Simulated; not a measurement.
# Bands by layer and vacuum level of monolayer CuSi2P3

How far below the vacuum do the levels of monolayer CuSi2P3 lie, and where along the normal do they sit?

Method: DFT, PBEsol, plane-wave PAW, default files, scalar-relativistic, in the first sound run; inputs show where later runs differ.

### 1. Starting point

Symmetry: Cm, No. 8, monoclinic system. Conventional cell: a = 22.662 Å, b = 3.638 Å, c = 6.442 Å, α = 90.00°, β = 94.49°, γ = 90.00°. Cu has 3 P at 2.16 Å nearest. Nearest to Cu lie 4 P at 2.31 to 2.52 Å and 2 Si at 2.63 Å. Nearest to P lie 3 Si at 2.31 to 2.35 Å. Nearest to P lie 3 Si at 2.25 to 2.29 Å and 1 Cu at 2.31 Å. P has 3 Si at 2.33 Å nearest. Nearest to P lie 2 Cu at 2.16 Å and 2 Si at 2.19 to 2.22 Å. Farther neighbours are not listed.

As a file:

```cif
data_structure
_symmetry_space_group_name_H-M 'P 1'
_symmetry_Int_Tables_number 1
_cell_length_a 11.4761
_cell_length_b 11.4761
_cell_length_c 6.4417
_cell_angle_alpha 94.429
_cell_angle_beta 94.429
_cell_angle_gamma 18.242
_cell_volume 264.75
loop_
_atom_site_label
_atom_site_type_symbol
_atom_site_fract_x
_atom_site_fract_y
_atom_site_fract_z
_atom_site_occupancy
Cu1 Cu 0.36048 0.36048 0.11828 1
Cu2 Cu 0.26838 0.26838 0.74508 1
P3 P 0.58190 0.58190 0.53518 1
P4 P 0.22147 0.22147 0.41306 1
P5 P 0.08233 0.08233 0.02907 1
P6 P 0.84917 0.84917 0.29294 1
P7 P 0.72561 0.72561 0.89423 1
P8 P 0.37984 0.37984 0.79540 1
Si9 Si 0.12200 0.12200 0.37419 1
Si10 Si 0.75159 0.75159 0.23274 1
Si11 Si 0.62643 0.62643 0.87673 1
Si12 Si 0.84330 0.84330 0.63059 1
```

### 2. The crystal that the slab is cut from

The crystal itself, as given and without relaxation, is the reference for what the surface changes.

The input, input.yaml:

```yaml
crystal:
  lattice:
    - [11.330981, -1.81917, 0.0]
    - [11.330981, 1.81917, 0.0]
    - [-0.503819, 0.0, 6.421939]
  atoms:
    - { symbol: Cu, position: [0.360479, 0.360479, 0.118281] }
    - { symbol: Cu, position: [0.268384, 0.268384, 0.74508] }
    - { symbol: P, position: [0.581901, 0.581901, 0.535183] }
    - { symbol: P, position: [0.221468, 0.221468, 0.413061] }
    - { symbol: P, position: [0.082333, 0.082333, 0.029072] }
    - { symbol: P, position: [0.849171, 0.849171, 0.292939] }
    - { symbol: P, position: [0.725606, 0.725606, 0.89423] }
    - { symbol: P, position: [0.379844, 0.379844, 0.795403] }
    - { symbol: Si, position: [0.122, 0.122, 0.374187] }
    - { symbol: Si, position: [0.75159, 0.75159, 0.232744] }
    - { symbol: Si, position: [0.626431, 0.626431, 0.87673] }
    - { symbol: Si, position: [0.843295, 0.843295, 0.630589] }
kpoints:
  mp_grid: { grid: [6, 6, 4] }
scf:
  occupations: { method: fermi_dirac, width: 0.05 }
  n_extra_bands: 4
hamiltonian:
  xc: pbesol
  pseudopotentials: { kind: paw }
output:
  forces: true
  stress: true
```

Launch:

```
dft run input.yaml --threads 4 --pin off --max-ram 8192MiB --backend cpu --events-out ev --progress --plain --runs-dir out
```

Numbers of over 12 decimals in the logs are rounded to 6 here.

Log:

```text
basis.fft_grid_basis auto: the FFT boxes are laid along the combinations [[1, -1, 0], [0, 1, 0], [0, 0, 1]] of the cell's own vectors, 3.638, 11.476 and 6.442 Å long. The dense box has 25×80×45 points. Along the cell's own vectors, as sized, it would have 80×80×45, 3.20 times as many. Of the 2 symmetry operations that the crystal satisfies within crystal.symmetry.tolerance (time reversal apart; of a slab, those that  [...]
scf.n_extra_bands = 4 over 42 filled bands (N_el = 84.0): the run solves 46 bands
Engine: dft, aarch64-unknown-linux-gnu
Pseudopotentials: kind: paw
Pseudopotential: Cu, paw, valence charge 19, recommended cutoff 420 eV (normal), Cu.paw
Pseudopotential: P, paw, valence charge 5, recommended cutoff 420 eV (normal), P.paw
Pseudopotential: Si, paw, valence charge 4, recommended cutoff 420 eV (normal), Si.paw
Functional definition: PBEsol
  exchange = pbesol_x
  correlation = pbesol_c
Crystal: 12 atoms, lattice volume = 264.751 Å³
Basis set: ecut = 420 eV, 5161 PW (Γ), FFT grids on a1−a2, a2, a3, exchange–correlation on 50×160×90 points (8 copies of the dense FFT grid, shifted against one another)
Bands: 46, of which v1, the nominal top of the filled ones, is band 42 counted from 1 (41 counted from 0)
Symmetry: 2 space group operations
Space group: Cm (ITA 8), of the structure as read, at distance tolerance 6.4e-5 Å
k-points: 47 of 144 (time reversal used)
Non-local potential: Cu, projectors of the file, l = 0: 3, l = 1: 2, l = 2: 3, l = 3: 1
Non-local potential: P, projectors of the file, l = 0: 2, l = 1: 2, l = 2: 2
Non-local potential: Si, projectors of the file, l = 0: 2, l = 1: 2, l = 2: 2
PAW form: soft (Blöchl's): semilocal exchange-correlation on the pseudo side does not see the compensation charge
PAW frozen core: Cu, regenerated for the run's functional, and the local potential with it (the file was generated under x = pbe(κ = 0.804, μ = 0.219515), c = pbe(β = 0.066725))
PAW frozen core: P, regenerated for the run's functional, and the local potential with it (the file was generated under x = pbe(κ = 0.804, μ = 0.219515), c = pbe(β = 0.066725))
PAW frozen core: Si, regenerated for the run's functional, and the local potential with it (the file was generated under x = pbe(κ = 0.804, μ = 0.219515), c = pbe(β = 0.066725))
PAW one-centre angular grid: Cu, 590 points (default); XC on 64 Gauss nodes
PAW one-centre angular grid: P, 110 points (default); XC on 64 Gauss nodes
PAW one-centre angular grid: Si, 110 points (default); XC on 64 Gauss nodes
Initial density: superposition of atomic densities (neutral atoms: chi_scale 0, normalization atom), corrected by the library's trained network
Initial wavefunctions: pseudopotential atomic-orbital guess
Functional: x = pbesol(κ = 0.804, μ = 0.123457), c = pbesol(β = 0.046)
SCF iter   1: F=—  HF=-20104.700111 eV  |F-HF|=—  |Δ(HF+E_count)|=         —  Δρ=6.30e-3  dr2=1.52e-1  ethr=1.77e-3  ⟨swp⟩=9.9  Hψ=11879  notcnv=0
preconditioner: auto → LDOS  [metal: Δε(μ)=0.067 eV  Ē_g=6.656 eV  σ=0.050 eV  W_gap=0.32  n_scr=58 (ndim 8)  ℏωp=18.8 eV  f_vac=0.152  D(μ)=2.09/eV (n_scr^D=10)  β→1.0]
SCF iter   2: F=—  HF=-20104.733307 eV  |F-HF|=—  |Δ(HF+E_count)|=   3.32e-2  Δρ=8.80e-3  dr2=3.52e-1  ethr=1.80e-4  ⟨swp⟩=4.0  Hψ=5069  notcnv=0  recentre
SCF iter   3: F=—  HF=-20104.670095 eV  |F-HF|=—  |Δ(HF+E_count)|=   6.32e-2  Δρ=3.34e-3  dr2=2.57e-2  ethr=1.80e-4  ⟨swp⟩=4.1  Hψ=4331  notcnv=0
SCF iter   4: F=—  HF=-20104.665373 eV  |F-HF|=—  |Δ(HF+E_count)|=   4.72e-3  Δρ=9.42e-4  dr2=2.75e-3  ethr=3.06e-5  ⟨swp⟩=2.0  Hψ=3514  notcnv=0
SCF iter   5: F=—  HF=-20104.665020 eV  |F-HF|=—  |Δ(HF+E_count)|=   3.53e-4  Δρ=5.40e-4  dr2=6.04e-4  ethr=3.28e-6  ⟨swp⟩=2.1  Hψ=3392  notcnv=0
SCF iter   6: F=—  HF=-20104.664953 eV  |F-HF|=—  |Δ(HF+E_count)|=   6.79e-5  Δρ=2.09e-4  dr2=1.16e-4  ethr=7.19e-7  ⟨swp⟩=2.0  Hψ=3202  notcnv=0
SCF iter   7: F=—  HF=-20104.664934 eV  |F-HF|=—  |Δ(HF+E_count)|=   1.84e-5  Δρ=5.39e-5  dr2=1.43e-5  ethr=1.38e-7  ⟨swp⟩=2.0  Hψ=3300  notcnv=0
SCF iter   8: F=—  HF=-20104.664763 eV  |F-HF|=—  |Δ(HF+E_count)|=   1.71e-4  Δρ=1.98e-5  dr2=1.35e-6  ethr=1.71e-8  ⟨swp⟩=2.7  Hψ=3565  notcnv=0
SCF iter   9: F=—  HF=-20104.664763 eV  |F-HF|=—  |Δ(HF+E_count)|=   4.91e-8  Δρ=7.60e-6  dr2=1.50e-7  ethr=1.61e-9  ⟨swp⟩=2.4  Hψ=3727  notcnv=0
SCF iter  10: F=-20104.664763 eV  HF=-20104.664763 eV  |F-HF|=1.60e-10  |Δ(HF+E_count)|=   3.04e-8  Δρ=2.29e-6  dr2=9.38e-9  ethr=1.19e-10  ⟨swp⟩=5.0  Hψ=8684  notcnv=0
SCF 1 converged in 10 iterations: F = -20104.664763 eV  dr2 = 9.38e-9
  greatest PAW one-centre occupation: 1.000 electrons in one spin orbital (limit 2), on the Cu atom at site 0 (counted from 0), in its partial waves of l = 0
SCF converged after 10 iterations
Free energy (F): -20104.664763 eV
Harris-Foulkes:  -20104.664763 eV  (|F-HF|=1.60e-10)
Internal energy: -20104.646796 eV  (E = F + TS)
E sigma→0 (E₀):  -20104.655780 eV
Entropy (-TS):   -0.017967 eV (-1.497 meV/atom)
Fermi energy:    6.010338 eV
--- Per-component energies (eV) ---
  E_band       = -1167.028935
  E_kinetic    = 1184.028953
  E_local      = -18969.649142  (includes V_loc(G=0)·N_el)
  E_nonlocal   = 1087.163062
  E_hartree    = 8631.903294
  E_xc         = -762.850055
  E_vxc        = -782.233233  (∫ρ·V_xc dr)
  E_paw        = -8570.505247  (= ΣΔE_a)
  E_vpaw       = -950.137571  (= ΣTr[D̂ρ^β])
  E_aug_tail   = 0.000554  (compensation charges beyond the density's cutoff)
  E_ewald      = -2705.553438
  E_core_change = 0.815223  (= ΣΔE_core)
  E_smearing   = -0.017967  (= −TS)
  E_closure    = 0.000000  (closes the sum)
  Σ components = -20104.664763   (vs F -20104.664763, Δ=0.00e0)
--- Forces (eV/Å), atoms counted from 1 ---
  atom   1  Cu     0.00139314     0.00000000     0.02411986
  atom   2  Cu     0.05920747    -0.00000000    -0.07639191
  atom   3  P      0.08989139     0.00000000     0.04104899
  atom   4  P      0.19726404     0.00000000     0.19328480
  atom   5  P      0.08128129     0.00000000    -0.03186481
  atom   6  P      0.16220636    -0.00000000    -0.30031151
  atom   7  P      0.16825610    -0.00000000    -0.18287319
  atom   8  P     -0.08312660    -0.00000000    -0.02910930
  atom   9  Si    -0.06954267    -0.00000000    -0.00426239
  atom  10  Si    -0.24841281    -0.00000000    -0.03909930
  atom  11  Si    -0.03435154    -0.00000000     0.12224785
  atom  12  Si    -0.32404426     0.00000000     0.28320769
  max |Σ_I F_I| component: 2.19e-5 eV/Å
--- Stress (GPa, compression-positive) ---
       -0.850690       0.000000      -0.198115
        0.000000      -1.752068      -0.000000
       -0.198115      -0.000000      -1.771318
  P = ⅓ Tr σ = -1.4580 GPa (-14.580 kbar)
```

Wall time 14 s (4 threads of Arm Neoverse V2, shared host); peak memory 0.88 GiB; 56 s of CPU time.

Numbers from this step:

```
free energy             : -20104.6648 eV
energy at zero smearing : -20104.6558 eV
smearing term TS        : 0.01797 eV
Fermi energy            : 6.010 eV
symmetry operations     : 2
pressure                : -1.458 GPa
```

Forces of up to 0.43 eV/Å remain, so this geometry is not at rest at this level.

### 3. Relaxation

System of this step: CuSi2P3. The cell holds 12 atoms: 6 P, 2 Cu and 4 Si. Its edges and angles: a = 3.638 Å, b = 6.442 Å, c = 21.731 Å, α = 90.0°, β = 90.0°, γ = 90.0°. It derives from CuSi2P3. How the cell was made: sheets cut from a layered crystal; 1 sheet. Regions: L1, 4 atoms (1 Si, 2 P and 1 Cu); L2, 2 atoms (1 Si and 1 Cu); L3, 2 atoms (2 P); rest, 4 atoms (2 Si and 2 P). Vacuum lies along c.

Levels and vacuum steps follow bond lengths, so the atoms are relaxed first. A dipole correction cancels the field between unlike faces. A dispersion term is on.

The input, input.yaml:

```yaml
crystal:
  lattice:
    - [3.63834, 0.0, 0.0]
    - [0.0, 6.441671686, 0.0]
    - [0.0, 0.0, 21.731289717]
  atoms:
    - { symbol: P, position: [0.5, 0.553310936, 0.654875523] }
    - { symbol: Cu, position: [0.5, 0.881517282, 0.634743051] }
    - { symbol: P, position: [0.0, 0.059286716, 0.622986894] }
    - { symbol: Si, position: [0.0, 0.398553518, 0.616878017] }
    - { symbol: Cu, position: [0.5, 0.533656534, 0.538998152] }
    - { symbol: Si, position: [0.0, 0.02594146, 0.521538574] }
    - { symbol: P, position: [0.0, 0.694577045, 0.494524779] }
    - { symbol: P, position: [0.5, 0.21454663, 0.490222782] }
    - { symbol: Si, position: [0.0, 0.704365383, 0.391419285] }
    - { symbol: Si, position: [0.5, 0.203041588, 0.386812676] }
    - { symbol: P, position: [0.5, 0.868841098, 0.345573598] }
    - { symbol: P, position: [0.0, 0.375070964, 0.345124477] }
kpoints:
  mp_grid: { grid: [8, 6, 1] }
scf:
  occupations: { method: fermi_dirac, width: 0.05 }
  n_extra_bands: 11
hamiltonian:
  xc: pbesol
  pseudopotentials: { kind: paw }
  dispersion: d3bj
output:
  forces: true
  write_potential: true
  volumetric_format: []
efield:
  axis: 3
  dipole_correction: true
relax:
  f_tol: 0.03
  max_steps: 45
```

Log:

```text
[...]
Crystal: 12 atoms, lattice volume = 509.316 Å³
Basis set: ecut = 420 eV, 9933 PW (Γ), exchange–correlation on 50×90×300 points (8 copies of the dense FFT grid, shifted against one another)
Bands: 53, of which v1, the nominal top of the filled ones, is band 42 counted from 1 (41 counted from 0)
Symmetry: 2 space group operations
[...]
k-points: 20 of 48 (time reversal used)
[...]
SCF iter   1: F=—  HF=-20107.553342 eV  |F-HF|=—  |Δ(HF+E_count)|=         —  Δρ=4.80e-3  dr2=2.18e-1  ethr=1.77e-3  p=0.023 e·Å  D=8.07e-3 V/Å  ΔV_dip=-0.18 eV  dr2_dipole=2.50e-2  V_vac-E_F(+/−)=4.57/4.75 eV  ⟨swp⟩=11.1  Hψ=6241  notcnv=0  defer=23
efield: sawtooth ramp at fractional position 0.9500 (placed from the atoms, in the widest stretch of the axis that holds none; the zero of the levels goes with the place), width 0.1000; the density the first Hamiltonian is built on has a dipole p = 0.023 e·Å; the dipole correction subtracts the counter field D = 8.07e-3 V/Å, which shifts the + side's vacuum level by -0.18 eV against the − side's; the planar-averaged density in the ramp window peaks in size at 6.2e-5 e/Å³
[...]
SCF iter   2: F=—  HF=-20107.639754 eV  |F-HF|=—  |Δ(HF+E_count)|=   8.64e-2  Δρ=6.44e-3  dr2=1.13e0  ethr=2.59e-4  p=-0.015 e·Å  D=-5.34e-3 V/Å  ΔV_dip=0.12 eV  dr2_dipole=3.94e-1  V_vac-E_F(+/−)=4.51/4.39 eV  ⟨swp⟩=4.5  Hψ=2471  notcnv=0  defer=69  recentre
[...]
SCF iter   8: F=-20107.514181 eV  HF=-20107.514174 eV  |F-HF|=6.40e-6  |Δ(HF+E_count)|=   1.73e-5  Δρ=1.86e-5  dr2=2.89e-6  ethr=2.68e-8  p=0.053 e·Å  D=1.88e-2 V/Å  ΔV_dip=-0.41 eV  dr2_dipole=1.58e-8  V_vac-E_F(+/−)=4.36/4.77 eV  ⟨swp⟩=12.9  Hψ=10415  notcnv=0
SCF 1 converged in 8 iterations: F = -20107.514181 eV  dr2 = 2.89e-6
[...]
relax step   1: F+E_penalty+E_count = -20107.51418070 eV  Δ(F+E_penalty+E_count) = +0.000e0 eV  max|allowed force component| = 3.721e-1 eV/Å  Δτ_max = 0.0000 Å  (8 SCF iters, dr2 threshold 2.25e-5 eV, accepted)
[...]
iter 1 solved again at ethr=6.35e-5 eV; its pass at ethr=3.10e-3 eV (dr2=5.34e-2 eV) is discarded
SCF iter   1: F=—  HF=-20107.580989 eV  |F-HF|=—  |Δ(HF+E_count)|=         —  Δρ=4.28e-3  dr2=5.49e-2  ethr=6.35e-5  p=0.053 e·Å  D=1.88e-2 V/Å  ΔV_dip=-0.41 eV  dr2_dipole=7.59e-6  V_vac-E_F(+/−)=4.38/4.79 eV  ⟨swp⟩=2.0  Hψ=4632  notcnv=0  defer=63
efield: sawtooth ramp at fractional position 0.9500 (handed on by an earlier solve), width 0.1000; the density the first Hamiltonian is built on has a dipole p = 0.053 e·Å; the dipole correction subtracts the counter field D = 1.88e-2 V/Å, which shifts the + side's vacuum level by -0.41 eV against the − side's; the planar-averaged density in the ramp window peaks in size at 4.2e-6 e/Å³
[...]
SCF iter   2: F=—  HF=-20107.576084 eV  |F-HF|=—  |Δ(HF+E_count)|=   4.91e-3  Δρ=2.96e-3  dr2=4.18e-2  ethr=6.35e-5  p=0.048 e·Å  D=1.72e-2 V/Å  ΔV_dip=-0.37 eV  dr2_dipole=2.88e-5  V_vac-E_F(+/−)=4.39/4.77 eV  ⟨swp⟩=2.9  Hψ=1948  notcnv=0  defer=63
[...]
SCF iter   6: F=-20107.565960 eV  HF=-20107.565948 eV  |F-HF|=1.16e-5  |Δ(HF+E_count)|=   1.61e-6  Δρ=4.15e-5  dr2=7.64e-6  ethr=1.03e-8  p=0.051 e·Å  D=1.82e-2 V/Å  ΔV_dip=-0.40 eV  dr2_dipole=1.51e-7  V_vac-E_F(+/−)=4.43/4.82 eV  ⟨swp⟩=11.8  Hψ=10537  notcnv=0
SCF 2 converged in 6 iterations: F = -20107.565960 eV  dr2 = 7.64e-6
  Residual-converged pass: ⟨swp⟩=1.0  Hψ=1140  notcnv=0  max |occ|·‖R‖ = 7.0e-9 eV (tolerance 1.0e-8 eV)  dr2=7.64e-6  dr2_onsite=2.42e-6  max |Δocc| = 2.1e-10
relax step   2: F+E_penalty+E_count = -20107.56595974 eV  Δ(F+E_penalty+E_count) = -5.178e-2 eV  max|allowed force component| = 1.478e-1 eV/Å  Δτ_max = 0.0745 Å  (6 SCF iters, dr2 threshold 8.65e-6 eV, accepted)
SCF iter   1: F=—  HF=-20107.575827 eV  |F-HF|=—  |Δ(HF+E_count)|=         —  Δρ=1.46e-3  dr2=7.72e-3  ethr=8.00e-5  p=0.051 e·Å  D=1.82e-2 V/Å  ΔV_dip=-0.40 eV  dr2_dipole=3.16e-4  V_vac-E_F(+/−)=4.42/4.82 eV  ⟨swp⟩=4.5  Hψ=2599  notcnv=0  defer=63
[...]
SCF iter   6: F=-20107.573632 eV  HF=-20107.573628 eV  |F-HF|=4.23e-6  |Δ(HF+E_count)|=   6.25e-6  Δρ=1.49e-5  dr2=8.01e-7  ethr=1.63e-9  p=0.048 e·Å  D=1.70e-2 V/Å  ΔV_dip=-0.37 eV  dr2_dipole=1.76e-8  V_vac-E_F(+/−)=4.44/4.81 eV  ⟨swp⟩=11.0  Hψ=9795  notcnv=0
SCF 3 converged in 6 iterations: F = -20107.573632 eV  dr2 = 8.01e-7
relax step   3: F+E_penalty+E_count = -20107.57363197 eV  Δ(F+E_penalty+E_count) = -7.672e-3 eV  max|allowed force component| = 8.862e-2 eV/Å  Δτ_max = 0.0328 Å  (6 SCF iters, dr2 threshold 1.37e-6 eV, accepted)
[...]
relax step   4: F+E_penalty+E_count = -20107.57455971 eV  Δ(F+E_penalty+E_count) = -9.277e-4 eV  max|allowed force component| = 1.035e-1 eV/Å  Δτ_max = 0.0512 Å  (7 SCF iters, dr2 threshold 1.24e-6 eV, accepted)
[...]
relax step   5: F+E_penalty+E_count = -20107.57754216 eV  Δ(F+E_penalty+E_count) = -2.982e-3 eV  max|allowed force component| = 2.220e-2 eV/Å  Δτ_max = 0.0264 Å  (5 SCF iters, dr2 threshold 3.85e-6 eV, accepted)
[...]
SCF iter   4: F=-20107.577544 eV  HF=-20107.577544 eV  |F-HF|=1.77e-8  |Δ(HF+E_count)|=   1.99e-8  Δρ=1.77e-6  dr2=2.63e-8  ethr=1.19e-10  p=0.044 e·Å  D=1.56e-2 V/Å  ΔV_dip=-0.34 eV  dr2_dipole=1.13e-10  V_vac-E_F(+/−)=4.45/4.79 eV  ⟨swp⟩=10.2  Hψ=8818  notcnv=0
SCF 6 converged in 4 iterations: F = -20107.577544 eV  dr2 = 2.63e-8
relax step   6: F+E_penalty+E_count = -20107.57754393 eV  Δ(F+E_penalty+E_count) = -1.774e-6 eV  max|allowed force component| = 2.227e-2 eV/Å  Δτ_max = 0.0000 Å  (4 SCF iters, accepted)
NSCF: frozen V_eff on 20 k-points
the band table was solved once a step of the walk had ended and its energy, with any forces and stress, was formed, with the checks that follow a solve (6184 applications of the Hamiltonian). They found nothing against the state; the energy, forces and stress were not computed again (output.eigenvalues in the input reference)
SCF converged after 4 iterations
Free energy (F): -20107.577544 eV
[...]
Internal energy: -20107.564758 eV  (E = F + TS)
E sigma→0 (E₀):  -20107.571151 eV
Entropy (-TS):   -0.012786 eV (-1.066 meV/atom)
Fermi energy:    0.883459 eV
Dipole field:    D = 0.015654 V/Å  (p = 0.044060 e·Å, saw-weighted, corrected)
Work function:   Φ+ = 4.4483 eV   Φ− = 4.7885 eV
Levels:          The Fermi level and band energies are counted from a zero that moves with the ramp; work functions are not
[...]
--- Forces (eV/Å), atoms counted from 1 ---
  atom   1  P     -0.00000000     0.02226752    -0.02083648
  atom   2  Cu     0.00000000    -0.01656999     0.00576905
  atom   3  P     -0.00000000     0.01551884    -0.00614524
  atom   4  Si     0.00000000    -0.01356052     0.01399790
  atom   5  Cu    -0.00000000     0.00157125     0.00662081
  atom   6  Si     0.00000000     0.00268814     0.00880235
  atom   7  P     -0.00000000     0.00357177    -0.01499562
  atom   8  P     -0.00000000    -0.01156695    -0.00069433
  atom   9  Si     0.00000000    -0.00609598     0.00745836
  atom  10  Si     0.00000000    -0.00223927     0.00120800
  atom  11  P     -0.00000000     0.00470953    -0.00898069
  atom  12  P     -0.00000000    -0.00030585     0.00779116
  max |Σ_I F_I| component: 1.15e-5 eV/Å
--- Band table (eV; the first three rows and the last of 20) ---
  k-point 0: bands = [... 38 lower, -0.3212, -0.1145, 0.7687, 1.0799, 1.2732, 1.5907, 1.6061, 1.7477, ... 7 higher]
  k-point 1: bands = [... 38 lower, -0.6548, -0.2795, 0.6608, 1.1297, 1.1465, 1.5674, 1.7745, 2.0116, ... 7 higher]
  k-point 2: bands = [... 38 lower, -0.9638, -0.4755, 0.4861, 0.8809, 1.2239, 1.7462, 1.7739, 1.9934, ... 7 higher]
  k-point 19: bands = [... 38 lower, -1.2137, -1.0373, -0.6746, -0.1483, 0.5240, 1.0144, 1.0469, 2.0228, ... 7 higher]
--- Relaxed structure (6 steps of the walk, 6 accepted, 0 SCFs on fresh bases) ---
  F+E_penalty+E_count = -20107.57754393 eV   max|allowed force component| = 2.227e-2 eV/Å
  atoms:
    - { symbol: P, position: [0.5, 0.554222, 0.650820] }
    - { symbol: Cu, position: [0.5, 0.883391, 0.631313] }
    - { symbol: P, position: [4.0451537150714068e-19, 0.061345, 0.623300] }
    - { symbol: Si, position: [7.927573508549128e-19, 0.402587, 0.610667] }
    - { symbol: Cu, position: [0.5, 0.528590, 0.537659] }
    - { symbol: Si, position: [-1.0100002501246962e-18, 0.020803, 0.521965] }
    - { symbol: P, position: [-1.1650624728068586e-18, 0.688650, 0.496146] }
    - { symbol: P, position: [0.5, 0.210901, 0.491866] }
    - { symbol: Si, position: [4.897137777535996e-19, 0.706857, 0.393880] }
    - { symbol: Si, position: [0.5, 0.206191, 0.388909] }
    - { symbol: P, position: [0.5, 0.870846, 0.349208] }
    - { symbol: P, position: [6.399910946157053e-19, 0.378327, 0.347965] }
```

Elapsed: 67 s, on 4 threads; peak memory 1.2 GiB; 4.4 min of CPU time.

Relaxation path:

```csv
step,energy less that of the first step (eV),largest force component (eV/Å)
1,0.0000,0.3721
2,-0.0518,0.1478
3,-0.0595,0.0886
4,-0.0604,0.1035
5,-0.0634,0.0222
6,-0.0634,0.0223
```

Forces are held to the 2 operations that the run works with; a distortion that breaks them can't arise in this run.

The atoms that moved most (Å):

```csv
atom,dx,dy,dz,length
Si4,0.000,0.026,-0.135,0.137
P1,0.000,0.006,-0.088,0.088
P11,0.000,0.013,0.079,0.080
Cu2,0.000,0.012,-0.075,0.076
P12,0.000,0.021,0.062,0.065
Si9,0.000,0.016,0.053,0.056
P7,0.000,-0.038,0.035,0.052
Si10,0.000,0.020,0.046,0.050
```

Numbers from this step:

```
free energy               : -20107.5775 eV
energy at zero smearing   : -20107.5712 eV
smearing term TS          : 0.01279 eV
Fermi energy              : 0.8835 eV
work function, upper face : 4.448 eV
work function, lower face : 4.788 eV
```

The relaxation ends 5.3 meV an atom lower, with a largest force component of 0.022 eV/Å.

(Continued in part 2 of 3.)

[Logs are printed without paths, hosts, clocks, repeated set-up lines and the standing remarks that a program may print on its own settings, such as how far it seeks lower states.]

[Hosts, paths, dates, database ids (printed as entryN), source tags and the programs' standing remarks are cut or masked in the printed files.]

[Maps of the electrostatic potential energy from the program leave out the sawtooth potential of an applied field or a dipole correction, so their vacuum need not be flat; work functions include it.]
